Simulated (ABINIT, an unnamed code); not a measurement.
# CsPbF3 (Pm-3m): Bethe-Salpeter spectra with ABINIT, part 2 of 3

Wanted: excitons and ε₂ of CsPbF3 (Pm-3m), with cost.

ABINIT 10.8.3 and the unnamed code; PBEsol and many-body steps on it, plane waves. Known limits of the many-body steps: not at the basis limit; no spin-orbit coupling; coarse k mesh; bindings not settled in the k mesh.

So far. Step 5 (Excitons): The lowest state lies at 3.265 eV, 0.943 eV under the direct gap. Step 6 (Triplet (no exchange term)): The lowest triplet lies at 3.086 eV; without spin-orbit coupling triplets are dark, so no spectrum is read.

### 7. Beyond Tamm-Dancoff

Level of this step: Bethe-Salpeter equation on PBEsol with a scissors shift, plane waves, norm-conserving pseudopotentials (ABINIT).

Input file run.abi:

```
acell 3*1.0 Angstrom
rprim 
  4.774800000000 0.000000000000 0.000000000000
  0.000000000000 4.774800000000 0.000000000000
  0.000000000000 0.000000000000 4.774800000000
ntypat 3
znucl 55 82 9
natom 5
typat 1 2 3 3 3
xred 
  0.500000000000 0.500000000000 0.500000000000
  0.000000000000 0.000000000000 0.000000000000
  0.500000000000 0.000000000000 0.000000000000
  0.000000000000 0.500000000000 0.000000000000
  0.000000000000 0.000000000000 0.500000000000
pp_dirpath "pseudos"
pseudos "Cs.upf, Pb.upf, F.upf"
ecut 36
ngkpt 2 2 2
nshiftk 1
shiftk 0 0 0
kptopt 1
chksymbreak 0
istwfk *1
occopt 1
irdwfk 1
optdriver 99
bs_calctype 1
mbpt_sciss 1.674 eV
bs_loband 25
nband 30
bs_exchange_term 1
bs_coulomb_term 11
bs_coupling 1
bs_algorithm 1
bs_freq_mesh 0 8 0.05 eV
zcut 0.15 eV
ecuteps 3.6
ecutwfn 18
inclvkb 2
irdscr 1
indata_prefix "in"
outdata_prefix "out"
tmpdata_prefix "tmp"
```

Launch:

```console
OMP_NUM_THREADS=1 mpirun -n 4 abinit run.abi > log
```

Numbers of over 12 decimals in the logs are rounded to 6 here.

The log of the run:

```text
.Version 10.8.3 of ABINIT. v10.8.2 released Aug 2026.

 Symmetries : space group Pm -3 m (#221); Bravais cP (primitive cubic)
[... echo of the input left out ...]
== DATASET  1 ==================================================================
-   mpi_nproc: 4, omp_nthreads: 1 (-1 if OMP is not activated)

--- !DatasetInfo
iteration_state: {dtset: 1, }
dimensions: {natom: 5, nkpt: 4, mband: 30, nsppol: 1, nspinor: 1, nspden: 1, mpw: 2721, }
cutoff_energies: {ecut:  18.0, pawecutdg:  -1.0, }
electrons: {nelect:   5.20000000E+01, charge:   0.00000000E+00, occopt:   1.00000000E+00, tsmear:   1.00000000E-02, }

 Exciton: Calculation of dielectric properties by solving the Bethe-Salpeter equation
 in frequency domain and reciprocal space on a transitions basis set.
 Based on a program developed by L. Reining, V. Olevano, F. Sottile,
 S. Albrecht, and G. Onida. Incorporated in ABINIT by M. Giantomassi.

.Using double precision arithmetic ; gwpc =  8

[... cell and pseudopotentials left out ...]
--------------------------------------------------------------------------------

 ==== K-mesh for the wavefunctions ====
 Number of points in the irreducible wedge :     4
[... list of points left out ...]
 Together with 48 symmetry operations and time-reversal symmetry
 yields     8 points in the full Brillouin Zone.

 ==== Q-mesh for the screening function ====
 Number of points in the irreducible wedge :     4
[... list of points left out ...]
 Together with 48 symmetry operations and time-reversal symmetry
 yields     8 points in the full Brillouin Zone.

 vcoul_init : cutoff-mode = AUXILIARY_FUNCTION
 q-points for optical limit:   1
     1)      0.000010    0.000020    0.000030
 setmesh: FFT mesh size selected  =    25x   25x   25
          total number of points  =        15625
[...]
q = (  1.436065  0.000000  0.000000) [r.l.u.]
 q = (  0.000000  1.436065  0.000000) [r.l.u.]
 q = (  0.000000  0.000000  1.436065) [r.l.u.]
 q = (  1.436065  0.000000  0.000000) [r.l.u.]
 q = (  0.000000  1.436065  0.000000) [r.l.u.]
 q = (  0.000000  0.000000  1.436065) [r.l.u.]
 Number of electrons calculated from density =   51.9238; Expected =   52.0000
 average of density, n =  0.070681
 r_s =    1.5004
 omega_plasma =   25.6453 [eV]

. Writing resonant excitonic Hamiltonian on file out_BSR; file size=   0.00 [Gb].
. Writing coupling excitonic Hamiltonian on file out_BSC; file size=   0.00 [Gb].
. Direct diagonalization of the full excitonic Hamiltonian, Matrix size= 128
. Using LAPACK sequential version to solve FHv = ev with H positive definite.
 First excitonic eigenvalue:    3.28 [eV].
 Last  excitonic eigenvalue:   12.52 [eV].

 GW  direct gap       4.21  0.00 [eV]
 EXC direct gap       3.28  0.00 [eV]
 EXC binding energy   0.93  0.00 [eV]

 Excitonic eigenvalues up to the GW energy gap [eV]
 65 (  3.28  0.00)
 66 (  3.28  0.00)
 67 (  3.28  0.00)

 Macroscopic dielectric function:
 omega [eV] <KS_RPA_nlf>  <GW_RPA_nlf>  <BSE>
   0.0000   3.5637   0.0000   2.7311   0.0000   3.2334  -0.0000
   0.0500   3.5644   0.0038   2.7312   0.0010   3.2338   0.0024
   0.1000   3.5662   0.0076   2.7317   0.0020   3.2350   0.0048
[...]
0.4000   3.6045   0.0316   2.7416   0.0080   3.2593   0.0198
   0.4500   3.6156   0.0359   2.7444   0.0090   3.2663   0.0225

 Writing KS-RPA macroscopic dielectric function without local fields to file: out_RPA_NLF_MDF
 Writing GW-RPA macroscopic dielectric function without local fields to file: out_GW_NLF_MDF
 Writing EXC Macroscopic dielectric function to file: out_EXC_MDF

== END DATASET(S) ==============================================================
================================================================================

 -outvars: echo values of variables after computation  --------
           etotal      0.0000000000E+00
            nband          30
             nkpt           4
          spgroup         221
 [... the other variables as echoed above ...]

 Calculation completed.
```

On 4 MPI ranks of Arm Neoverse V1, shared host.

This step gave:

- direct gap of the transition levels: 4.208 eV
- transitions in the window: 64
- lowest state: 3.28 eV
- binding of the lowest state below the direct gap: 0.9280 eV
- Coulomb term of one mesh cell: 0.9637 eV

The binding is 0.96 times the screened Coulomb term of one mesh cell (0.96 eV), so it is not shown settled.

The lowest state lies at 3.280 eV, 0.928 eV under the direct gap.

The ε₂ has structure finer than the step of the table below, so its rows give means over 0.25 eV, whole bins alone (the curve runs from 0 to 7.95 eV). Peaks (eV: height): BSE 3.300: 15.4, 5.200: 11.5; no electron-hole interaction 4.200: 10.9, 6.300: 13.0, 6.800: 7.20; Kohn-Sham, no shift 2.550: 10.8, 4.600: 13.0, 5.100: 7.27.

Mean over the three Cartesian directions of q; broadening 0.15 eV; transition window only. Limits: finite bands, cutoff and mesh; no spin-orbit coupling; coarse k mesh; exciton not shown settled in the k mesh. Table of ε₂ by photon energy; means over each step:

| photon energy (eV) | BSE | no electron-hole interaction | Kohn-Sham, no shift |
| --- | --- | --- | --- |
| 0.25 | 0.0122 | 0.00497 | 0.0193 |
| 0.50 | 0.0253 | 0.0101 | 0.0407 |
| 0.75 | 0.0400 | 0.0156 | 0.0666 |
| 1.00 | 0.0577 | 0.0217 | 0.102 |
| 1.25 | 0.0804 | 0.0286 | 0.154 |
| 1.50 | 0.111 | 0.0368 | 0.242 |
| 1.75 | 0.156 | 0.0469 | 0.417 |
| 2.00 | 0.226 | 0.0598 | 0.872 |
| 2.25 | 0.351 | 0.0769 | 2.73 |
| 2.50 | 0.606 | 0.101 | 8.72 |
| 2.75 | 1.28 | 0.136 | 4.14 |
| 3.00 | 4.13 | 0.194 | 1.22 |
| 3.25 | 12.7 | 0.298 | 0.652 |
| 3.50 | 5.68 | 0.523 | 0.532 |
| 3.75 | 1.66 | 1.18 | 0.609 |
| 4.00 | 0.852 | 4.30 | 0.962 |
| 4.25 | 0.670 | 8.65 | 2.29 |
| 4.50 | 0.795 | 2.68 | 8.56 |
| 4.75 | 1.53 | 0.964 | 8.31 |
| 5.00 | 5.47 | 0.597 | 5.82 |
| 5.25 | 8.74 | 0.543 | 4.37 |
| 5.50 | 2.47 | 0.682 | 1.32 |
| 5.75 | 1.03 | 1.19 | 0.674 |
| 6.00 | 1.02 | 3.37 | 0.686 |
| 6.25 | 0.607 | 10.5 | 0.573 |
| 6.50 | 0.427 | 6.31 | 0.347 |
| 6.75 | 0.775 | 6.26 | 0.514 |
| 7.00 | 0.577 | 2.99 | 0.651 |
| 7.25 | 0.415 | 1.02 | 0.898 |
| 7.50 | 0.655 | 0.624 | 0.394 |
| 7.75 | 0.391 | 0.730 | 0.265 |

### 8. RPA with local fields (no direct term)

Changes to run.abi since step 7:

```diff
@@ -29,9 +29,9 @@
 mbpt_sciss 1.674 eV
-bs_loband 25
-nband 30
+bs_loband 18
+nband 35
 bs_exchange_term 1
-bs_coulomb_term 11
-bs_coupling 1
-bs_algorithm 1
-bs_freq_mesh 0 8 0.05 eV
+bs_coulomb_term 0
+bs_coupling 0
+bs_algorithm 2
+bs_freq_mesh 0 10 0.1 eV
 zcut 0.15 eV
@@ -41,2 +41,4 @@
 irdscr 1
+bs_haydock_niter 300
+bs_haydock_tol -0.02 0
 indata_prefix "in"
```

The log of the run:

```text
.Version 10.8.3 of ABINIT. v10.8.2 released Aug 2026.

 Symmetries : space group Pm -3 m (#221); Bravais cP (primitive cubic)
[... echo of the input left out ...]
== DATASET  1 ==================================================================
-   mpi_nproc: 4, omp_nthreads: 1 (-1 if OMP is not activated)

--- !DatasetInfo
iteration_state: {dtset: 1, }
dimensions: {natom: 5, nkpt: 4, mband: 35, nsppol: 1, nspinor: 1, nspden: 1, mpw: 2721, }
cutoff_energies: {ecut:  18.0, pawecutdg:  -1.0, }
[...]
0.1000   4.2802   0.0079   3.3258   0.0022   1.3461   0.0112
   0.2000   4.2880   0.0160   3.3280   0.0043   1.3487   0.1158
[...]
0.8000   4.4585   0.0750   3.3721   0.0182   1.3899   0.2306
   0.9000   4.5121   0.0886   3.3850   0.0208   1.3996   0.2354

== END DATASET(S) ==============================================================
================================================================================

 -outvars: echo values of variables after computation  --------
           etotal      0.0000000000E+00
            nband          35
             nkpt           4
          spgroup         221
 [... the other variables as echoed above ...]

 Calculation completed.
```

This step gave:

* direct gap of the transition levels: 4.208 eV
* transitions in the window: 648

### 9. Dielectric constant by perturbation theory

This step: unnamed code; DFT, PBEsol, linear response to an electric field, plane waves, PAW.

ε∞ sets how strongly the crystal screens. Perturbation theory gives it with local fields and without a sum over empty bands.

Input file input.yaml:

```yaml
crystal:
  lattice:
    - [4.7748, 0.0, 0.0]
    - [0.0, 4.7748, 0.0]
    - [0.0, 0.0, 4.7748]
  atoms:
    - { symbol: Cs, position: [0.5, 0.5, 0.5] }
    - { symbol: Pb, position: [0.0, 0.0, 0.0] }
    - { symbol: F, position: [0.5, 0.0, 0.0] }
    - { symbol: F, position: [0.0, 0.5, 0.0] }
    - { symbol: F, position: [0.0, 0.0, 0.5] }
kpoints:
  mp_grid: { grid: [4, 4, 4] }
hamiltonian:
  xc: pbesol
scf:
  occupations: { method: fixed }
dielectric: {}
```

Launch:

```console
dft run input.yaml --threads 4 --pin off --max-ram 7372MiB --backend cpu --events-out ev --progress --plain --runs-dir out
```

The log of the run:

```text
Engine: dft, aarch64-unknown-linux-gnu
Pseudopotentials: kind: paw
Pseudopotential: Cs, paw, valence charge 9, recommended cutoff 420 eV (normal), Cs.paw
Pseudopotential: Pb, paw, valence charge 14, recommended cutoff 420 eV (normal), Pb.paw
Pseudopotential: F, paw, valence charge 7, recommended cutoff 420 eV (normal), F.paw
Functional definition: PBEsol
  exchange = pbesol_x
  correlation = pbesol_c
[...]
site 2:
[...]
site 3:
[...]
-0.00000    0.00000   -0.70839
    site 4:
        -0.70839   -0.00000    0.00000
         0.00000   -0.70839   -0.00000
        -0.00000    0.00000   -3.22064
  Z* charge neutrality: 4.437e-3 e pre-enforcement
  solved inside a basis spanned on kpoints, on 8×8×8 k-points, its susceptibility summed on 10×10×10: ε∞ is read to err by 8.8e-3, Z* by 1.9e-2 e (field_mesh: kpoints solves on kpoints); Z* is corrected for what the basis lacks
[key lines of the parts left out:]
SCF converged after 8 iterations
Free energy (F): -19746.066606 eV
Fermi energy:    5.938539 eV
```

Wall time 17 s (4 threads); peak memory 0.6 GiB.

The field response gives a mean ε∞ of 3.14, which the model screening below takes as its input.

### 10. Model screening

This step: ABINIT 10.8.3; Bethe-Salpeter equation on PBEsol with a scissors shift, plane waves, norm-conserving pseudopotentials.

Changes to run.abi since step 8:

```diff
@@ -32,3 +32,3 @@
 bs_exchange_term 1
-bs_coulomb_term 0
+bs_coulomb_term 21
 bs_coupling 0
@@ -40,3 +40,4 @@
 inclvkb 2
-irdscr 1
+mdf_epsinf 3.14
+irdden 1
 bs_haydock_niter 300
```

Launch:

```console
OMP_NUM_THREADS=1 mpirun -n 4 abinit run.abi > log
```

The log of the run:

```text
.Version 10.8.3 of ABINIT. v10.8.2 released Aug 2026.

 Symmetries : space group Pm -3 m (#221); Bravais cP (primitive cubic)
[... echo of the input left out ...]
== DATASET  1 ==================================================================
-   mpi_nproc: 4, omp_nthreads: 1 (-1 if OMP is not activated)

--- !DatasetInfo
iteration_state: {dtset: 1, }
dimensions: {natom: 5, nkpt: 4, mband: 35, nsppol: 1, nspinor: 1, nspden: 1, mpw: 2721, }
cutoff_energies: {ecut:  18.0, pawecutdg:  -1.0, }
[...]
0.1000   4.2802   0.0079   3.3258   0.0022   4.2973   0.0068
   0.2000   4.2880   0.0160   3.3280   0.0043   4.3041   0.0136
[...]
0.8000   4.4585   0.0750   3.3721   0.0182   4.4468   0.0611
   0.9000   4.5121   0.0886   3.3850   0.0208   4.4903   0.0711

== END DATASET(S) ==============================================================
================================================================================

 -outvars: echo values of variables after computation  --------
           etotal      0.0000000000E+00
            nband          35
             nkpt           4
          spgroup         221
 [... the other variables as echoed above ...]

 Calculation completed.
```

This step gave:

```yaml
direct_gap_of_the_transition_levels: 4.208 eV
transitions_in_the_window: 648
coulomb_term_of_one_mesh_cell: 1.365 eV
```

### 11. Empty states on the mesh, 4×4×4 mesh, 43 bands

This step: DFT, PBEsol, plane waves, norm-conserving pseudopotentials.

Changes to run.abi since step 10:

```diff
@@ -18,28 +18,15 @@
 ecut 36
-ngkpt 2 2 2
+ngkpt 4 4 4
 nshiftk 1
-shiftk 0 0 0
-kptopt 1
+shiftk 0.11 0.21 0.31
+kptopt 3
 chksymbreak 0
+iscf -2
+irdden 1
 istwfk *1
-occopt 1
-irdwfk 1
-optdriver 99
-bs_calctype 1
-mbpt_sciss 1.674 eV
-bs_loband 18
-nband 35
-bs_exchange_term 1
-bs_coulomb_term 21
-bs_coupling 0
-bs_algorithm 2
-bs_freq_mesh 0 10 0.1 eV
-zcut 0.15 eV
-ecuteps 3.6
-ecutwfn 18
-inclvkb 2
-mdf_epsinf 3.14
-irdden 1
-bs_haydock_niter 300
-bs_haydock_tol -0.02 0
+nband 43
+nbdbuf 4
+tolwfr 1e-09
+nstep 60
+prtvol 0
 indata_prefix "in"
```

The log of the run:

```text
.Version 10.8.3 of ABINIT. v10.8.2 released Aug 2026.

 Symmetries : space group Pm -3 m (#221); Bravais cP (primitive cubic)
[... echo of the input left out ...]
== DATASET  1 ==================================================================
-   mpi_nproc: 4, omp_nthreads: 1 (-1 if OMP is not activated)

--- !DatasetInfo
iteration_state: {dtset: 1, }
dimensions: {natom: 5, nkpt: 64, mband: 43, nsppol: 1, nspinor: 1, nspden: 1, mpw: 7596, }
cutoff_energies: {ecut:  36.0, pawecutdg:  -1.0, }
[...]
0.01874    0.01934    0.31648    0.32358    0.32433    0.37835    0.37970    0.38472
   0.40361    0.41180    0.41767    0.59506    0.60309    0.60563    0.60702    0.62085
   0.63039    0.64275    0.65916
 prteigrs : prtvol=0 or 1, do not print more k-points.

== END DATASET(S) ==============================================================
================================================================================

 -outvars: echo values of variables after computation  --------
            nband          43
             nkpt          64
          spgroup         221
 [... the other variables as echoed above ...]

 Calculation completed.
```

This step gave:

```
gap                                                           : 2.810 eV
k of the valence top                                          : -0.4725, -0.4475, -0.4225
k of the conduction bottom                                    : -0.4725, -0.4475, -0.4225
least direct gap                                              : 2.810 eV
k points computed                                             : 64
lowest point of the top converged band, above the valence top : 10.94 eV
```

On this mesh the gap is 2.810 eV.

### 12. Denser, shifted k mesh (4×4×4)

This step: Bethe-Salpeter equation on PBEsol with a scissors shift, plane waves, norm-conserving pseudopotentials.

Changes to run.abi since step 11:

```diff
@@ -23,10 +23,23 @@
 chksymbreak 0
-iscf -2
+istwfk *1
+occopt 1
+irdwfk 1
+optdriver 99
+bs_calctype 1
+mbpt_sciss 1.674 eV
+bs_loband 18
+nband 35
+bs_exchange_term 1
+bs_coulomb_term 21
+bs_coupling 0
+bs_algorithm 2
+bs_freq_mesh 0 10 0.1 eV
+zcut 0.15 eV
+ecuteps 3
+ecutwfn 18
+inclvkb 2
+mdf_epsinf 3.14
 irdden 1
-istwfk *1
-nband 43
-nbdbuf 4
-tolwfr 1e-09
-nstep 60
-prtvol 0
+bs_haydock_niter 300
+bs_haydock_tol -0.02 0
 indata_prefix "in"
```

The log of the run:

```text
.Version 10.8.3 of ABINIT. v10.8.2 released Aug 2026.

 Symmetries : space group Pm -3 m (#221); Bravais cP (primitive cubic)
[... echo of the input left out ...]
== DATASET  1 ==================================================================
-   mpi_nproc: 4, omp_nthreads: 1 (-1 if OMP is not activated)

--- !DatasetInfo
iteration_state: {dtset: 1, }
dimensions: {natom: 5, nkpt: 64, mband: 35, nsppol: 1, nspinor: 1, nspden: 1, mpw: 2698, }
cutoff_energies: {ecut:  18.0, pawecutdg:  -1.0, }
[...]
0.1000   2.6294   0.0019   2.2605   0.0007   2.6145   0.0016
   0.2000   2.6313   0.0037   2.2613   0.0014   2.6160   0.0032
[...]
0.8000   2.6698   0.0161   2.2758   0.0059   2.6486   0.0134
   0.9000   2.6813   0.0186   2.2800   0.0067   2.6582   0.0154

== END DATASET(S) ==============================================================
================================================================================

 -outvars: echo values of variables after computation  --------
           etotal      0.0000000000E+00
            nband          35
             nkpt          64
          spgroup         221
 [... the other variables as echoed above ...]

 Calculation completed.
```

This step gave:

* direct gap of the transition levels: 4.483 eV
* transitions in the window: 5184
* Coulomb term of one mesh cell: 0.6825 eV

### 13. Empty states on the mesh, 4×4×4 mesh, 43 bands

This step: DFT, PBEsol, plane waves, norm-conserving pseudopotentials.

Changes to run.abi since step 12:

```diff
@@ -23,23 +23,10 @@
 chksymbreak 0
+iscf -2
+irdden 1
 istwfk *1
-occopt 1
-irdwfk 1
-optdriver 99
-bs_calctype 1
-mbpt_sciss 1.674 eV
-bs_loband 18
-nband 35
-bs_exchange_term 1
-bs_coulomb_term 21
-bs_coupling 0
-bs_algorithm 2
-bs_freq_mesh 0 10 0.1 eV
-zcut 0.15 eV
-ecuteps 3
-ecutwfn 18
-inclvkb 2
-mdf_epsinf 3.14
-irdden 1
-bs_haydock_niter 300
-bs_haydock_tol -0.02 0
+nband 43
+nbdbuf 4
+tolwfr 1e-09
+nstep 60
+prtvol 0
 indata_prefix "in"
```

The log of the run:

```text
.Version 10.8.3 of ABINIT. v10.8.2 released Aug 2026.

 Symmetries : space group Pm -3 m (#221); Bravais cP (primitive cubic)
[... echo of the input left out ...]
== DATASET  1 ==================================================================
-   mpi_nproc: 4, omp_nthreads: 1 (-1 if OMP is not activated)

--- !DatasetInfo
iteration_state: {dtset: 1, }
dimensions: {natom: 5, nkpt: 64, mband: 43, nsppol: 1, nspinor: 1, nspden: 1, mpw: 7596, }
cutoff_energies: {ecut:  36.0, pawecutdg:  -1.0, }
[...]
0.01874    0.01934    0.31648    0.32358    0.32433    0.37835    0.37970    0.38472
   0.40361    0.41180    0.41767    0.59506    0.60309    0.60563    0.60702    0.62085
   0.63039    0.64275    0.65916
 prteigrs : prtvol=0 or 1, do not print more k-points.

== END DATASET(S) ==============================================================
================================================================================

 -outvars: echo values of variables after computation  --------
            nband          43
             nkpt          64
          spgroup         221
 [... the other variables as echoed above ...]

 Calculation completed.
```

This step gave:

| Item | Value |
| --- | --- |
| gap | 2.810 eV |
| k of the valence top | -0.4725, -0.4475, -0.4225 |
| k of the conduction bottom | -0.4725, -0.4475, -0.4225 |
| least direct gap | 2.810 eV |
| k points computed | 64 |
| lowest point of the top converged band, above the valence top | 10.94 eV |

On this mesh the gap is 2.810 eV.

(Continued in part 3 of 3.)

[Paths, hosts, dates, memory and timing lines, banners, echoed tables and standing remarks are left out of the program output.]

[Logs are printed without paths, hosts, clocks, repeated set-up lines and the standing remarks that a program may print on its own settings, such as how far it seeks lower states.]

[Runs of the session that timed out or met a known fault of the program may be left out.]

[Hosts, paths, dates, database ids (printed as entryN), source tags and the programs' standing remarks are cut or masked in the printed files.]

[G0W0 gaps are taken among the corrected bands and points alone; a level outside them can change the order at an edge.]

[Where the unnamed code stands beside ABINIT at settings called matched, ABINIT's density can come from a denser mesh and the files from another edition; pairs whose starting gaps differed by over 0.03 eV were left out, so agreement reads better than it is.]
